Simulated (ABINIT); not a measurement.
## CuCl (R3m): G0W0 with ABINIT, start to end

How does a plane-wave GW calculation on CuCl (R3m) run from the first input to the gap?

Program: ABINIT 10.8.3. Level of theory: LDA and many-body steps on it, plane waves. Results are calculated unless marked as measured.

In doubt: a PseudoDojo file used here is known to give poor structures and forces, which bears on pressures, cells, forces and phonons.

## Step 1: Starting point

Symmetry: R3m, No. 160, trigonal system. The conventional cell has a = 3.834 Å, b = 3.834 Å, c = 9.206 Å, α = 90.00°, β = 90.00°, γ = 120.00°. Nearest to Cu lie 4 Cl at 2.32 to 2.38 Å. Nearest to Cl lie 4 Cu at 2.32 to 2.38 Å. Farther neighbours and most contacts between anions are not listed.

Coordinates:

```cif
data_structure
_symmetry_space_group_name_H-M 'R3m:H'
_symmetry_Int_Tables_number 160
_cell_length_a 3.8343
_cell_length_b 3.8343
_cell_length_c 9.2057
_cell_angle_alpha 90.000
_cell_angle_beta 90.000
_cell_angle_gamma 120.000
_cell_volume 117.21
loop_
_atom_site_label
_atom_site_type_symbol
_atom_site_symmetry_multiplicity
_atom_site_Wyckoff_symbol
_atom_site_fract_x
_atom_site_fract_y
_atom_site_fract_z
_atom_site_occupancy
Cu1 Cu 3 a 0.33333 0.66667 0.65396 1
Cl1 Cl 3 a 0.33333 0.66667 0.91237 1
```

The cell and positions are those that the Materials Project relaxed with its own functionals (PBE, PBE+U or r2SCAN), kept fixed. This is not the form that CuCl usually takes at ambient conditions.

## Step 2: Ground state

This step: ABINIT 10.8.3; DFT, LDA, plane waves, norm-conserving pseudopotentials.

The ground-state density comes first.

File run.abi:

```
acell 3*1.0 Angstrom
rprim 
  1.917158992637 1.106872260478 3.068559507900
  -1.917158992637 1.106872260478 3.068559507900
  -0.000000000000 -2.213744520957 3.068559507900
ntypat 2
znucl 29 17
natom 2
typat 1 2
xred 
  0.987294000000 0.987294000000 0.987294000000
  0.245706000000 0.245706000000 0.245706000000
pp_dirpath "pseudos"
pseudos "Cu.upf, Cl.upf"
ecut 38
ngkpt 6 6 6
nshiftk 1
shiftk 0 0 0
kptopt 1
chksymbreak 0
nband 18
occopt 1
tolvrs 1e-10
nstep 60
prtwf 0
optforces 0
optstress 0
indata_prefix "in"
outdata_prefix "out"
tmpdata_prefix "tmp"
```

On the command line:

```console
$ OMP_NUM_THREADS=1 mpirun -n 8 abinit run.abi > log
```

Numbers of over 12 decimals in the logs are rounded to 6 here.

Output:

```text
.Version 10.8.3 of ABINIT. v10.8.2 released Aug 2026.

 Symmetries : space group R3 m (#160); Bravais hR (rhombohedral)
================================================================================
 Values of the parameters that define the memory need of the present run
     intxc =       0    ionmov =       0      iscf =       7    lmnmax =       6
     lnmax =       6     mgfft =      40  mpssoang =       3    mqgrid =    3001
     natom =       2  nloc_mem =       1    nspden =       1   nspinor =       1
    nsppol =       1      nsym =       6    n1xccc =    2501    ntypat =       2
    occopt =       1   xclevel =       1
-    mband =          18        mffmem =           1         mkmem =           4
       mpw =        2966          nfft =       64000          nkpt =          32
================================================================================
  Rough estimation (10% accuracy) of disk space for files :
================================================================================

--------------------------------------------------------------------------------
------------- Echo of variables that govern the present computation ------------
--------------------------------------------------------------------------------
 -outvars: echo values of preprocessed input variables --------
            acell      1.8897261259E+00  1.8897261259E+00  1.8897261259E+00 Bohr

      chksymbreak           0
             ecut      3.80000000E+01 Hartree
-          fftalg         312

              ixc       -1012
              kpt      0.00000000E+00  0.00000000E+00  0.00000000E+00
                       1.66666667E-01  0.00000000E+00  0.00000000E+00
                       3.33333333E-01  0.00000000E+00  0.00000000E+00
                       5.00000000E-01  0.00000000E+00  0.00000000E+00
                       1.66666667E-01  1.66666667E-01  0.00000000E+00
                       3.33333333E-01  1.66666667E-01  0.00000000E+00
                       5.00000000E-01  1.66666667E-01  0.00000000E+00
                      -3.33333333E-01  1.66666667E-01  0.00000000E+00
                      -1.66666667E-01  1.66666667E-01  0.00000000E+00
   [... 21 further rows ...]
                      -3.33333333E-01  5.00000000E-01  3.33333333E-01
                       5.00000000E-01  5.00000000E-01  5.00000000E-01
         kptrlatt        6    0    0      0    6    0      0    0    6
          kptrlen      4.29014447E+01
P           mkmem           4
            natom           2
            nband          18
            ngfft          40      40      40
             nkpt          32
            nstep          60
             nsym           6
           ntypat           2
              occ      2.000000  2.000000  2.000000  2.000000  2.000000  2.000000
                       2.000000  2.000000  2.000000  2.000000  2.000000  2.000000
                       2.000000  0.000000  0.000000  0.000000  0.000000  0.000000
        optforces           0
        optstress           0
            prtwf           0
            rprim      1.9171589926E+00  1.1068722605E+00  3.0685595079E+00
[...]
spgroup         160

           tolvrs      1.00000000E-10

             xred      9.8729400000E-01  9.8729400000E-01  9.8729400000E-01
[...]
znucl       29.00000   17.00000

================================================================================

 chkinp: Checking input parameters for consistency.

================================================================================
== DATASET  1 ==================================================================
-   mpi_nproc: 8, omp_nthreads: 1 (-1 if OMP is not activated)

--- !DatasetInfo
iteration_state: {dtset: 1, }
dimensions: {natom: 2, nkpt: 32, mband: 18, nsppol: 1, nspinor: 1, nspden: 1, mpw: 2966, }
cutoff_energies: {ecut:  38.0, pawecutdg:  -1.0, }
electrons: {nelect:   2.60000000E+01, charge:   0.00000000E+00, occopt:   1.00000000E+00, tsmear:   1.00000000E-02, }

 Real(R)+Recip(G) space primitive vectors, cartesian coordinates (Bohr,Bohr^-1):
 R(1)=  3.6229054  2.0916854  5.7987371  G(1)=  0.1380108  0.0796806  0.0574838
 R(2)= -3.6229054  2.0916854  5.7987371  G(2)= -0.1380108  0.0796806  0.0574838
 R(3)=  0.0000000 -4.1833709  5.7987371  G(3)=  0.0000000 -0.1593611  0.0574838
 Unit cell volume ucvol=  2.6365623E+02 bohr^3
 Angles (23,13,12)=  6.08862747E+01  6.08862747E+01  6.08862747E+01 degrees

 getcut: wavevector=  0.0000  0.0000  0.0000  ngfft=  40  40  40
         ecut(hartree)=     38.000   => boxcut(ratio)=   2.01632

--- Pseudopotential description ------------------------------------------------
- Cu Generated using ONCVPSP code by D. R. Hamann
- 29.00000  19.00000  180309                  znucl, zion, pspdat
12 -1012 2 -1 1456                            pspcod,pspxc,lmax,lloc,mmax
     nproj     2     2     2
  pspatm : epsatm=   21.75811831
         --- l  ekb(1:nproj) -->
[...]
pspatm: atomic psp has been read  and splines computed

- Cl Generated using ONCVPSP code by D. R. Hamann
- 17.00000   7.00000  180309                  znucl, zion, pspdat
12 -1012 2 -1 1016                            pspcod,pspxc,lmax,lloc,mmax
     nproj     2     2     2
  pspatm : epsatm=    8.88507506
         --- l  ekb(1:nproj) -->
[...]
2   -2.920207   -0.831515
 pspatm: atomic psp has been read  and splines computed

   7.96723027E+02                                ecore*ucvol(ha*bohr**3)
--------------------------------------------------------------------------------

_setup2: Arith. and geom. avg. npw (full set) are    2950.894    2950.874

================================================================================

--- !BeginCycle
iteration_state: {dtset: 1, }
solver: {iscf: 7, nstep: 60, nline: 4, wfoptalg: 0, }
tolerances: {tolvrs: 1.00E-10, }

     iter   Etot(hartree)      deltaE(h)  residm     vres2
 ETOT  1  -203.92785737148    -2.039E+02 3.333E-01 4.304E+03
 ETOT  2  -203.97204283237    -4.419E-02 1.737E-01 9.704E+03
 ETOT  3  -205.62172574229    -1.650E+00 3.271E-02 1.418E+03
 ETOT  4  -205.77194226635    -1.502E-01 2.146E-03 5.896E+02
 ETOT  5  -205.84497947862    -7.304E-02 2.795E-02 1.982E+02
 ETOT  6  -205.87732576075    -3.235E-02 3.400E-03 3.547E+01
 ETOT  7  -205.88338754746    -6.062E-03 5.662E-04 4.808E+00
 ETOT  8  -205.88437625332    -9.887E-04 2.646E-04 1.539E-01
 ETOT  9  -205.88440736908    -3.112E-05 2.626E-04 2.016E-02
 ETOT 10  -205.88441191621    -4.547E-06 1.038E-04 1.438E-04
 ETOT 11  -205.88441195408    -3.788E-08 9.689E-05 9.519E-06
 ETOT 12  -205.88441195652    -2.431E-09 4.324E-05 1.639E-07
 ETOT 13  -205.88441195655    -3.197E-11 3.551E-05 5.238E-09
 ETOT 14  -205.88441195655    -3.610E-12 1.812E-05 2.937E-11

 At SCF step   14       vres2   =  2.94E-11 < tolvrs=  1.00E-10 =>converged.

--- !ResultsGS
iteration_state: {dtset: 1, }
comment   : Summary of ground state results
lattice_vectors:
- [  3.6229054,   2.0916854,   5.7987371, ]
- [ -3.6229054,   2.0916854,   5.7987371, ]
- [ -0.0000000,  -4.1833709,   5.7987371, ]
lattice_lengths: [   7.15024,    7.15024,    7.15024, ]
lattice_angles: [ 60.886,  60.886,  60.886, ] # degrees, (23, 13, 12)
lattice_volume:   2.6365623E+02
convergence: {deltae: -3.610E-12, res2:  2.937E-11, residm:  1.812E-05, diffor:  0.000E+00, }
etotal    :  -2.05884412E+02
entropy   :   0.00000000E+00
fermie    :   1.54294507E-01
cartesian_stress_tensor: null
pressure_GPa: null
xred      :
- [  9.8729E-01,   9.8729E-01,   9.8729E-01, Cu]
- [  2.4571E-01,   2.4571E-01,   2.4571E-01, Cl]
cartesian_forces: null
force_length_stats: {min: null, max: null, mean: null, }

 Integrated electronic density in atomic spheres:
 ------------------------------------------------
 Atom  Sphere_radius  Integrated_density
    1        2.00000         17.37448944
    2        2.00000          5.05684535
================================================================================

 ----iterations are completed or convergence reached----

 Mean square residual over all n,k,spin=   62.478E-09; max=  18.124E-06
 reduced coordinates (array xred) for    2 atoms
       0.987294000000      0.987294000000      0.987294000000
       0.245706000000      0.245706000000      0.245706000000
 rms dE/dt=  0.0000E+00; max dE/dt=  0.0000E+00; dE/dt below (all hartree)
    1       0.000000000000      0.000000000000      0.000000000000
    2       0.000000000000      0.000000000000      0.000000000000

 cartesian coordinates (angstrom) at end:
    1      0.000000    -9.9e-13     9.088711
    2      0.000000    -2.5e-13     2.261890
 length scales=  1.889726125908  1.889726125908  1.889726125908 bohr
              =  1.000000000000  1.000000000000  1.000000000000 angstroms
 prteigrs : about to open file out_EIG
 Fermi (or HOMO) energy (hartree) =   0.15429   Average Vxc (hartree)=  -0.37769
 Eigenvalues (hartree) for nkpt=  32  k points:
 kpt#   1, nband= 18, wtk=  0.00463, kpt=  0.0000  0.0000  0.0000 (reduced coord)
  -3.90346   -2.35487   -2.35487   -2.35434   -0.46803   -0.03010   -0.03010   -0.02095
   0.09479    0.09479    0.14990    0.15429    0.15429    0.16882    0.39183    0.39183
   0.40356    0.57511
 prteigrs : prtvol=0 or 1, do not print more k-points.

--- !EnergyTerms
iteration_state     : {dtset: 1, }
comment             : Components of total free energy in Hartree
kinetic             :  9.29719712615024E+01
hartree             :  8.44595412934856E+01
xc                  : -2.75326381682369E+01
Ewald energy        : -1.02829593756506E+02
psp_core            :  3.02182515894417E+00
local_psp           : -2.24350180242072E+02
non_local_psp       : -3.16253375036682E+01
total_energy        : -2.05884411956551E+02
total_energy_eV     : -5.60240025577639E+03
band_energy         : -2.20313119447945E+01

== END DATASET(S) ==============================================================
================================================================================

 -outvars: echo values of variables after computation  --------
           etotal     -2.0588441196E+02
            nband          18
             nkpt          32
          spgroup         160
 [... the other variables as echoed above ...]

 Calculation completed.
```

Elapsed: 21 s, on 8 MPI ranks of Arm Neoverse N1, shared host; peak memory 0.56 GiB.

Numbers from this step:

```yaml
total_energy: -5602.4003 eV
gap: 0.3954 eV
k_of_the_valence_top: 0, 0, 0
k_of_the_conduction_bottom: 0, 0, 0
least_direct_gap: 0.3954 eV
```

The gap is direct, at Γ.

[end of part 1 of 3]

[Paths, hosts, dates, memory and timing lines, banners, echoed tables and standing remarks are left out of the program output.]

[Logs are printed without paths, hosts, clocks, repeated set-up lines and the standing remarks that a program may print on its own settings, such as how far it seeks lower states.]

[Runs of the session that timed out or met a known fault of the program may be left out.]

[Hosts, paths, dates, database ids (printed as entryN), source tags and the programs' standing remarks are cut or masked in the printed files.]

[G0W0 gaps are taken among the corrected bands and points alone; a level outside them can change the order at an edge.]

[Where the unnamed code stands beside ABINIT at settings called matched, ABINIT's density can come from a denser mesh and the files from another edition; pairs whose starting gaps differed by over 0.03 eV were left out, so agreement reads better than it is.]
